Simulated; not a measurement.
# Bands by layer and vacuum level of monolayer YCBr, part 2 of 4

Aim: the bands that angle-resolved photoemission would see on monolayer YCBr, and the vacuum level.

DFT, LDA, plane-wave PAW, default files, scalar-relativistic.

So far. Step 2 (The crystal that the slab is cut from): At this lattice the functional leaves a pressure of -4.3 GPa, which narrows the bands against the functional's own equilibrium. At the Fermi level the DOS is 1.93 states/eV a cell, and on the broadened curves Y 4d holds 61 % of the total there.

## 3. Relaxation

System of this step: YCBr. The cell holds 6 atoms: 2 Br, 2 Y and 2 C. Cell: a = 3.974 Å, b = 3.974 Å, c = 21.668 Å, α = 90.0°, β = 90.0°, γ = 56.9°. It derives from YCBr. How the cell was made: sheets cut from a layered crystal; 1 sheet. Regions: L1, 1 atom (1 Br); L2, 1 atom (1 Y); L3, 1 atom (1 C); in, 2 atoms (1 C and 1 Y); rest, 1 atom (1 Br). Vacuum lies along c.

Levels and vacuum steps follow bond lengths, so the atoms are relaxed first. A dispersion term is on. Its parameters are those fitted for PBE, a rough choice beside LDA, which binds strongly by itself.

input.yaml

```yaml
crystal:
  lattice:
    - [3.974119507, 0.0, 0.0]
    - [2.168076483, 3.3306261, 0.0]
    - [0.0, 0.0, 21.6675556976]
  atoms:
    - { symbol: Br, position: [0.480744218, 0.480744218, 0.653860357] }
    - { symbol: "Y", position: [0.136138349, 0.136138349, 0.567203261] }
    - { symbol: C, position: [0.841981656, 0.841981656, 0.517484182] }
    - { symbol: C, position: [0.684967504, 0.684967504, 0.482515818] }
    - { symbol: "Y", position: [0.39081081, 0.39081081, 0.432796739] }
    - { symbol: Br, position: [0.046204941, 0.046204941, 0.346139643] }
kpoints:
  mp_grid: { grid: [10, 10, 1] }
scf:
  occupations: { method: fermi_dirac, width: 0.05 }
  n_extra_bands: 8
hamiltonian:
  xc: lda
  pseudopotentials: { kind: paw }
  dispersion: d3bj
output:
  forces: true
  write_potential: true
  volumetric_format: []
relax:
  f_tol: 0.03
  max_steps: 45
  cell: { fix: [c, alpha, beta] }
```

Started as:

```bash
> dft run input.yaml --threads 2 --pin off --max-ram 4096MiB --backend cpu --events-out ev --progress --plain --runs-dir out
```

Numbers of over 12 decimals in the logs are rounded to 6 here.

What it wrote:

```text
Warning: the engine holds no damping parameters fitted to this dispersion correction and functional, so the run takes those fitted to pbe (hamiltonian.dispersion, under Limitations)
[...]
Crystal: 6 atoms, lattice volume = 286.798 Å³
Basis set: ecut = 420 eV, 5633 PW (Γ)
Bands: 30, of which v1, the nominal top of the filled ones, is band 22 counted from 1 (21 counted from 0)
Symmetry: 4 space group operations
[...]
k-points: 31 of 100
[...]
SCF iter   1: F=—  HF=-13372.743602 eV  |F-HF|=—  |Δ(HF+E_count)|=         —  Δρ=3.66e-3  dr2=2.67e-2  ethr=1.77e-3  ⟨swp⟩=8.3  Hψ=5308  notcnv=0  defer=23
[...]
SCF iter   7: F=-13372.738581 eV  HF=-13372.738581 eV  |F-HF|=3.68e-9  |Δ(HF+E_count)|=   2.26e-8  Δρ=1.73e-6  dr2=1.45e-8  ethr=2.27e-10  ⟨swp⟩=11.0  Hψ=7134  notcnv=0
SCF 1 converged in 7 iterations: F = -13372.738581 eV  dr2 = 1.45e-8
[...]
relax step   1: F+E_penalty+E_count = -13372.73858054 eV  Δ(F+E_penalty+E_count) = +0.000e0 eV  max|allowed force component| = 5.049e-1 eV/Å  Δτ_max = 0.0000 Å  P = -2.637 GPa  Ω = 286.798 Å³  fix = [c, alpha, beta]  reactions: c -2.251 GPa; alpha +0.049, beta +0.049 GPa/rad  (7 SCF iters, dr2 threshold 1.00e-7 eV, accepted)
Crystal: 6 atoms, lattice volume = 266.136 Å³
Basis set: ecut = 420 eV, 5209 PW (Γ)
[...]
iter 1 solved again at ethr=1.67e-3 eV; its pass at ethr=3.10e-3 eV (dr2=7.34e-1 eV) is discarded
[...]
SCF iter   7: F=-13372.757935 eV  HF=-13372.757935 eV  |F-HF|=4.48e-8  |Δ(HF+E_count)|=   1.10e-6  Δρ=5.53e-6  dr2=6.78e-8  ethr=1.36e-9  ⟨swp⟩=12.4  Hψ=8067  notcnv=0
SCF 2 converged in 7 iterations: F = -13372.757935 eV  dr2 = 6.78e-8
relax step   2: F+E_penalty+E_count = -13372.75793464 eV  Δ(F+E_penalty+E_count) = -1.935e-2 eV  max|allowed force component| = 1.173e0 eV/Å  Δτ_max = 0.1932 Å  P = +2.139 GPa  Ω = 266.136 Å³  energy of the carried Pulay correction = +6.574e-3 eV  fix = [c, alpha, beta]  reactions: c +2.881 GPa; alpha +0.455, beta +0.455 GPa/rad  (7 SCF iters, dr2 threshold 6.00e-7 eV, accepted)
Crystal: 6 atoms, lattice volume = 268.393 Å³
Basis set: ecut = 420 eV, 5265 PW (Γ)
[...]
SCF iter   6: F=-13372.940494 eV  HF=-13372.940494 eV  |F-HF|=4.58e-7  |Δ(HF+E_count)|=   5.78e-6  Δρ=1.44e-5  dr2=4.32e-7  ethr=1.36e-9  ⟨swp⟩=10.8  Hψ=8393  notcnv=0
SCF 3 converged in 6 iterations: F = -13372.940494 eV  dr2 = 4.32e-7
relax step   3: F+E_penalty+E_count = -13372.94049445 eV  Δ(F+E_penalty+E_count) = -1.826e-1 eV  max|allowed force component| = 1.751e-1 eV/Å  Δτ_max = 0.1679 Å  P = -0.259 GPa  Ω = 268.393 Å³  energy of the carried Pulay correction = +5.833e-3 eV  fix = [c, alpha, beta]  reactions: c -0.264 GPa; alpha -0.011, beta -0.011 GPa/rad  (6 SCF iters, dr2 threshold 6.00e-7 eV, accepted)
[...]
relax step   4: F+E_penalty+E_count = -13372.94941470 eV  Δ(F+E_penalty+E_count) = -8.920e-3 eV  max|allowed force component| = 7.960e-2 eV/Å  Δτ_max = 0.0178 Å  P = -0.086 GPa  Ω = 268.260 Å³  energy of the carried Pulay correction = +5.876e-3 eV  fix = [c, alpha, beta]  reactions: c +0.012 GPa; alpha -0.032, beta -0.032 GPa/rad  (5 SCF iters, dr2 threshold 6.00e-7 eV, accepted)
[...]
relax step   5: F+E_penalty+E_count = -13372.95360732 eV  Δ(F+E_penalty+E_count) = -4.193e-3 eV  max|allowed force component| = 6.379e-2 eV/Å  Δτ_max = 0.0131 Å  P = +0.067 GPa  Ω = 266.699 Å³  energy of the carried Pulay correction = +6.389e-3 eV  fix = [c, alpha, beta]  reactions: c +0.135 GPa; alpha -0.048, beta -0.048 GPa/rad  (5 SCF iters, dr2 threshold 3.96e-7 eV, accepted)
[...]
relax step   6: F+E_penalty+E_count = -13372.95536566 eV  Δ(F+E_penalty+E_count) = -1.758e-3 eV  max|allowed force component| = 1.439e-2 eV/Å  Δτ_max = 0.0165 Å  P = +0.019 GPa  Ω = 265.753 Å³  energy of the carried Pulay correction = +6.701e-3 eV  fix = [c, alpha, beta]  reactions: c +0.039 GPa; alpha +0.000, beta +0.000 GPa/rad  (5 SCF iters, dr2 threshold 2.54e-7 eV, accepted)
[...]
SCF iter   6: F=-13372.950479 eV  HF=-13372.950479 eV  |F-HF|=3.64e-12  |Δ(HF+E_count)|=  6.00e-11  Δρ=9.88e-8  dr2=3.69e-11  ethr=1.00e-12  ⟨swp⟩=10.2  Hψ=6043  notcnv=0
SCF 7 converged in 6 iterations: F = -13372.950479 eV  dr2 = 3.69e-11
relax step   7: F+E_penalty+E_count = -13372.95047901 eV  Δ(F+E_penalty+E_count) = +4.887e-3 eV  max|allowed force component| = 1.568e-2 eV/Å  Δτ_max = 0.0000 Å  P = -0.001 GPa  Ω = 265.753 Å³  fix = [c, alpha, beta]  reactions: c +0.027 GPa; alpha +0.001, beta +0.001 GPa/rad  stress off target by 1.57e-2 GPa on what of the cell is left free  SCF on the basis re-selected at this cell (its energy is not comparable with the rows above)  (6 SCF iters)
basis re-selected at this cell: Δ(F+E_penalty+E_count) = +4.887e-3 eV, ΔP = -0.020 GPa vs the last step (what re-selecting the basis moved, of the pressure what is left beyond the Pulay correction that the steps carried, after the strain that the cell walked since its last selection, with what the two solves' SCF thresholds leave and, on support functions, any second-order correction that the steps lacked; it is no m [...]
WARN: The output density's exchange-correlation potential varies sharply where the density is thin. Do not read a vacuum level from v_tot or v_xc, or from such a field of the output density. On a cell that repeats whose density bears no net charge and no dipole along the vacuum's axis use v_es (v_loc + v_h of the components); under efield.dipole_correction with no amplitude use v_es + v_field, which holds any externa [...]
SCF converged after 6 iterations
Free energy (F): -13372.950479 eV
[...]
Internal energy: -13372.939119 eV  (E = F + TS)
E sigma→0 (E₀):  -13372.944799 eV
Entropy (-TS):   -0.011360 eV (-1.893 meV/atom)
Fermi energy:    1.329415 eV
[...]
--- Forces (eV/Å), atoms counted from 1 ---
  atom   1  Br     0.00086405     0.00046853     0.00532729
  atom   2  Y     -0.00657087    -0.00356308     0.00290826
  atom   3  C      0.01567770     0.00850129     0.01444986
  atom   4  C     -0.01567770    -0.00850129    -0.01444986
  atom   5  Y      0.00657087     0.00356308    -0.00290826
  atom   6  Br    -0.00086405    -0.00046853    -0.00532729
  max |Σ_I F_I| component: 3.47e-18 eV/Å
--- Stress (GPa, compression-positive) ---
       -0.015443      -0.000488      -0.000880
       -0.000488      -0.014808      -0.000477
       -0.000880      -0.000477       0.027288
  P = ⅓ Tr σ = -0.0010 GPa (-0.010 kbar)
--- Band table (eV; the first three rows and the last of 31) ---
  k-point 0: bands = [... 18 lower, -1.5332, -1.5246, -1.2523, 0.9269, 0.9996, 2.3642, 3.5473, 4.2849, ... 4 higher]
  k-point 1: bands = [... 18 lower, -1.7252, -1.5443, -1.5050, 0.6998, 1.1610, 2.5163, 3.8485, 4.1156, ... 4 higher]
  k-point 2: bands = [... 18 lower, -2.1566, -1.7835, -1.6714, 0.1652, 1.6264, 2.9761, 3.8125, 4.3853, ... 4 higher]
  k-point 30: bands = [... 18 lower, -1.9835, -1.8105, -1.5035, 0.7744, 3.6205, 3.7305, 4.3123, 5.0818, ... 4 higher]
--- Relaxed structure (6 steps of the walk, 6 accepted, 1 SCFs on fresh bases) ---
  F+E_penalty+E_count = -13372.95047901 eV   max|allowed force component| = 1.568e-2 eV/Å   (the final SCF, on the basis selected at the relaxed cell)
  cell:  # Å, volume = 265.7535 Å³
    - [3.818257, -0.011214, 0]
    - [2.073648, 3.206119, 0]
    - [0, 0, 21.6675556976]
  atoms:
    - { symbol: Br, position: [0.484039, 0.484039, 0.652626] }
    - { symbol: Y, position: [0.145980, 0.145980, 0.567452] }
    - { symbol: C, position: [0.843490, 0.843490, 0.517718] }
    - { symbol: C, position: [0.683459, 0.683459, 0.482282] }
    - { symbol: Y, position: [0.380969, 0.380969, 0.432548] }
    - { symbol: Br, position: [0.042910, 0.042910, 0.347374] }
```

Elapsed: 52 s, on 2 threads of AMD EPYC 7R43, shared host; peak memory 0.67 GiB; 1.7 min of CPU time.

Relaxation path:

```
step  energy less that of the first step (eV)  largest force component (eV/Å)  pressure (GPa)  volume (Å³)
   1                                   0.0000                          0.5049           -2.64       286.80
   2                                  -0.0194                          1.1734            2.14       266.14
   3                                  -0.2019                          0.1751           -0.26       268.39
   4                                  -0.2108                          0.0796           -0.09       268.26
   5                                  -0.2150                          0.0638            0.07       266.70
   6                                  -0.2168                          0.0144            0.02       265.75
  7*                                  -0.2119                          0.0157            0.00       265.75
```

Relaxation steps marked * repeat the geometry before them on a plane-wave basis chosen anew for their cell, so energy and pressure can jump there.

The run keeps the 4 symmetry operations that it works with, so distortions that break them were not tested.

```
cell as run  before  after  change
      a (Å)   3.974  3.818  -3.9 %
      b (Å)   3.974  3.818  -3.9 %
      γ (°)   56.94  57.27  +0.6 %
```

The atoms that moved most (Å, along periodic axes as changes of fractional coordinates times the final cell, across vacuum about the mean position):

```
atom      dx      dy      dz  length
  Y2   0.058   0.031   0.005   0.066
  Y5  -0.058  -0.031  -0.005   0.066
 Br1   0.019   0.011  -0.027   0.035
 Br6  -0.019  -0.011   0.027   0.035
  C4  -0.009  -0.005  -0.005   0.011
  C3   0.009   0.005   0.005   0.011
```

The relaxed structure:

```cif
data_structure
_symmetry_space_group_name_H-M 'P 1'
_symmetry_Int_Tables_number 1
_cell_length_a 3.8183
_cell_length_b 3.8183
_cell_length_c 21.6676
_cell_angle_alpha 90.000
_cell_angle_beta 90.000
_cell_angle_gamma 57.274
_cell_volume 265.75
loop_
_atom_site_label
_atom_site_type_symbol
_atom_site_fract_x
_atom_site_fract_y
_atom_site_fract_z
_atom_site_occupancy
Br1 Br 0.48404 0.48404 0.65263 1
Y2 Y 0.14598 0.14598 0.56745 1
C3 C 0.84349 0.84349 0.51772 1
C4 C 0.68346 0.68346 0.48228 1
Y5 Y 0.38097 0.38097 0.43255 1
Br6 Br 0.04291 0.04291 0.34737 1
```

This step gave:

```yaml
free_energy: -13372.9505 eV
energy_at_zero_smearing: -13372.9448 eV
smearing_term_ts: 0.01136 eV
fermi_energy: 1.329 eV
pressure: -9.88e-4 GPa
work_function_upper_face: 4.750 eV
work_function_lower_face: 4.750 eV
```

The relaxation ends with a largest force component of 0.016 eV/Å.

## 4. Bands by layer

The main run: bands along the zone's path, the projected DOS and the planar potential.

input.yaml

```yaml
crystal:
  lattice:
    - [3.8182574419, -0.011213761, 0.0]
    - [2.0736480889, 3.2061190315, 0.0]
    - [0.0, 0.0, 21.6675556976]
  atoms:
    - { symbol: Br, position: [0.4840392606, 0.4840392606, 0.6526256391] }
    - { symbol: "Y", position: [0.1459801691, 0.1459801691, 0.5674524847] }
    - { symbol: C, position: [0.8434899703, 0.8434899703, 0.517718228] }
    - { symbol: C, position: [0.683459189, 0.683459189, 0.482281772] }
    - { symbol: "Y", position: [0.3809689903, 0.3809689903, 0.4325475153] }
    - { symbol: Br, position: [0.0429098987, 0.0429098987, 0.3473743609] }
kpoints:
  mp_grid: { grid: [12, 12, 1] }
scf:
  occupations: { method: fermi_dirac, width: 0.05 }
  n_extra_bands: 8
hamiltonian:
  xc: lda
  pseudopotentials: { kind: paw }
output:
  forces: true
  write_potential: true
  volumetric_format: []
  efg: { contact_densities: true }
  dos:
    projected: true
    de: 0.05
    e_range: [-30, 12]
    method: { smearing: { sigma: 0.15, scheme: gaussian } }
  eigenstates:
    kpoints:
      - [0.5, 0.0, 0.0]
      - [0.45833333, 0.0, 0.0]
      - [0.41666667, 0.0, 0.0]
      - [0.375, 0.0, 0.0]
      - [0.33333333, 0.0, 0.0]
      - [0.29166667, 0.0, 0.0]
      # [... 38 more points ...]
      - [0.04545455, -0.04545455, 0.0]
      - [0.02272727, -0.02272727, 0.0]
    e_range: [-8.0, 4.0]
    unfold:
      supercell_matrix: [[1, 0, 0], [0, 1, 0], [0, 0, 1]]
      layers:
        axis: 3
        edges: [0.161532, 0.444242, 0.457656, 0.542344, 0.555758, 0.838468]
```

What it wrote:

```text
[...]
Crystal: 6 atoms, lattice volume = 265.753 Å³
Basis set: ecut = 420 eV, 5229 PW (Γ)
Bands: 30, of which v1, the nominal top of the filled ones, is band 22 counted from 1 (21 counted from 0)
Symmetry: 4 space group operations
[...]
k-points: 43 of 144
[...]
SCF iter   1: F=—  HF=-13371.532340 eV  |F-HF|=—  |Δ(HF+E_count)|=         —  Δρ=3.86e-3  dr2=3.02e-2  ethr=1.77e-3  ⟨swp⟩=9.0  Hψ=7667  notcnv=0  defer=8
[...]
SCF iter   7: F=-13371.527042 eV  HF=-13371.527042 eV  |F-HF|=9.93e-10  |Δ(HF+E_count)|=   7.77e-8  Δρ=1.34e-6  dr2=6.86e-9  ethr=2.27e-10  ⟨swp⟩=20.0  Hψ=11989  notcnv=0
SCF 1 converged in 7 iterations: F = -13371.527042 eV  dr2 = 6.86e-9
[...]
NSCF: frozen V_eff on 46 k-points
[...]
SCF converged after 7 iterations
Free energy (F): -13371.527042 eV
[...]
Internal energy: -13371.516273 eV  (E = F + TS)
E sigma→0 (E₀):  -13371.521657 eV
Entropy (-TS):   -0.010769 eV (-1.795 meV/atom)
Fermi energy:    1.328762 eV
[...]
--- Forces (eV/Å), atoms counted from 1 ---
  atom   1  Br     0.00817642     0.00443369     0.12432824
  atom   2  Y     -0.02907588    -0.01576649     0.01673560
  atom   3  C      0.05092250     0.02761289    -0.01061558
  atom   4  C     -0.05092250    -0.02761289     0.01061558
  atom   5  Y      0.02907588     0.01576649    -0.01673560
  atom   6  Br    -0.00817642    -0.00443369    -0.12432824
  max |Σ_I F_I| component: 6.94e-18 eV/Å
[...]
atom   1  Br V_zz =    +3.063509   η = 0.2813   by run symmetry: allowed
            electrostatic potential = -4901.771460 V   contact ρ = 291863.231353 e/Å³
  atom   2  Y  V_zz =    -6.353441   η = 0.0637   by run symmetry: allowed
            electrostatic potential = -5706.770956 V   contact ρ = 441921.916046 e/Å³
  atom   3  C  V_zz =    -4.620226   η = 0.0893   by run symmetry: allowed
            electrostatic potential = -408.867904 V   contact ρ = 853.223841 e/Å³
  atom   4  C  V_zz =    -4.620226   η = 0.0893   by run symmetry: allowed
            electrostatic potential = -408.867904 V   contact ρ = 853.223841 e/Å³
  atom   5  Y  V_zz =    -6.353441   η = 0.0637   by run symmetry: allowed
            electrostatic potential = -5706.770956 V   contact ρ = 441921.916046 e/Å³
  atom   6  Br V_zz =    +3.063509   η = 0.2813   by run symmetry: allowed
            electrostatic potential = -4901.771460 V   contact ρ = 291863.231353 e/Å³
--- Band table (eV; the first three rows and the last of 43) ---
  k-point 0: bands = [... 18 lower, -1.5312, -1.5234, -1.2529, 0.9336, 1.0043, 2.3622, 3.5473, 4.2845, ... 4 higher]
  k-point 1: bands = [... 18 lower, -1.6784, -1.5190, -1.4508, 0.7762, 1.1135, 2.4666, 3.7804, 4.1263, ... 4 higher]
  k-point 2: bands = [... 18 lower, -2.0075, -1.7066, -1.6168, 0.3595, 1.4528, 2.7903, 3.8669, 4.3235, ... 4 higher]
  k-point 42: bands = [... 18 lower, -1.9857, -1.8115, -1.4923, 0.7721, 3.6182, 3.7402, 4.3196, 5.0824, ... 4 higher]
```

Run time: 22 s. Hardware: 2 threads; peak memory 0.72 GiB.

Numbers from this step:

| Quantity | Value |
| --- | --- |
| free energy | -13371.5270 eV |
| energy at zero smearing | -13371.5217 eV |
| smearing term TS | 0.01077 eV |
| DOS at the Fermi level | 1.28 states/eV/cell |

A(k,E), total over k along the path and E. Zero: Fermi level.

Ten even steps from '_' (0.04 eV⁻¹) to '@' (5.76 eV⁻¹), each cell a mean:
```
__::..::==++########**--::____::..__..--::==++--==--==--####
____::..::====----==----::::--::----..____::..--======++==--
--::::==::__..::::________--======--____..________::..__..::
::--..__::..____________::--______..--__..__________..::____
____....__..::::::____..--__________::++______________..::::
______....______..::--==____________..--==__________________
________..::..____--++::__________....__..==::______________
____________--++++--____::::::::::..______..----::::----++++
__________::..________________________________::::--::::____
______..::__________________________________________________
..::::..____________________________________________________
....________..::::..____________________________________..::
......::==**@@@@%%%%####**++++++==--::::::..____..--==**@@@@
**********++--::--==============++==..__..::------++**++::::
**++++++++++++==------::----======**@@******%%@@@@**++++++==
++**++****----::--++%%%%++==------==**@@######**++%%**--::::
--++**==----------::..::**##++++====::==####**++++--::------
++==--::::::::::::..____....::----==++++--::......::::::::::
__________..______..::::::::::::::..______..::::......______
________..________________________________..::::::::..______
::::::::::::::::::::::::::::::::::::::::::..________..::::::
____________________________________________________________
```
Columns: k along the path (Å⁻¹) from 0 to 3.63 (not evenly spaced); rows upwards: E (eV) from -7.7 to 3.39.

A(k,E), top over k along the path and E. Zero: Fermi level.

Values in eV⁻¹, 12 rows by 16 columns, each cell a mean:
```
0.14 0.37 0.76 1.30 1.24 1.16 0.54 0.16 0.20 0.33 0.40 0.70 0.75 0.90 1.01 1.30
0.54 0.48 0.44 0.28 0.31 0.08 0.18 0.56 0.49 0.33 0.12 0.11 0.04 0.25 0.29 0.36
0.04 0.22 0.15 0.29 0.28 0.16 0.33 0.04 0.02 0.09 0.45 0.03 0.02 0.02 0.15 0.29
0.01 0.02 0.19 0.19 0.22 0.52 0.26 0.05 0.04 0.25 0.12 0.33 0.17 0.08 0.10 0.14
0.01 0.02 0.12 0.25 0.23 0.05 0.09 0.27 0.28 0.07 0.01 0.05 0.23 0.33 0.32 0.30
0.15 0.22 0.12 0.05 0.06 0.04 0.03 0.03 0.03 0.02 0.02 0.02 0.02 0.04 0.04 0.06
0.19 0.17 0.51 1.31 1.51 0.98 0.57 0.37 0.30 0.15 0.11 0.06 0.08 0.29 0.70 1.58
1.39 1.38 1.42 1.14 0.90 1.00 1.00 1.16 1.22 1.22 0.49 0.54 1.05 1.34 1.52 0.92
0.95 1.25 1.03 0.43 0.46 1.01 1.38 0.99 0.94 1.19 2.08 2.08 1.60 1.35 0.71 0.35
0.80 0.43 0.26 0.30 0.30 0.21 0.32 0.71 0.72 0.72 0.63 0.59 0.52 0.26 0.27 0.32
0.05 0.08 0.13 0.06 0.05 0.11 0.10 0.14 0.15 0.07 0.05 0.12 0.17 0.17 0.13 0.05
0.14 0.10 0.07 0.16 0.18 0.12 0.09 0.09 0.09 0.08 0.08 0.04 0.02 0.02 0.09 0.18
```
Columns: k along the path (Å⁻¹) from 0 to 3.63 (not evenly spaced); rows upwards: E (eV) from -7.7 to 3.39.

A(k,E), middle over k along the path and E. Zero: Fermi level.

Ten even steps from '0' (0.01 eV⁻¹) to '9' (1.54 eV⁻¹), each cell a mean:
```
021133544442100520111342322244
002113312422126564100212333431
532310122000057567101000011012
132021000000450003712000001200
003201332102700000380000000133
000330001368000000157100000000
000024101583000001103841000000
000001799500232221000276555699
000014200000000000000004555410
000340000000000000000000000000
234200000000000000000000000000
210000011000000100000000000001
222223333344576666665211122233
665432112224211011002453223211
444544433211221112211235753443
666667667996322223554566578766
555456788545688886335544455688
444543444311111113576422344444
000011101244332221000244432100
000121000011000000001356553100
665444444456776667776410002444
000000000000012221000000000000
```
Columns: k along the path (Å⁻¹) from 0 to 3.63 (not evenly spaced); rows upwards: E (eV) from -7.7 to 3.39.

[end of part 2 of 4]

[Logs are printed without paths, hosts, clocks, repeated set-up lines and the standing remarks that a program may print on its own settings, such as how far it seeks lower states.]

[Hosts, paths, dates, database ids (printed as entryN), source tags and the programs' standing remarks are cut or masked in the printed files.]

[Maps of the electrostatic potential energy from the program leave out the sawtooth potential of an applied field or a dipole correction, so their vacuum need not be flat; work functions include it.]
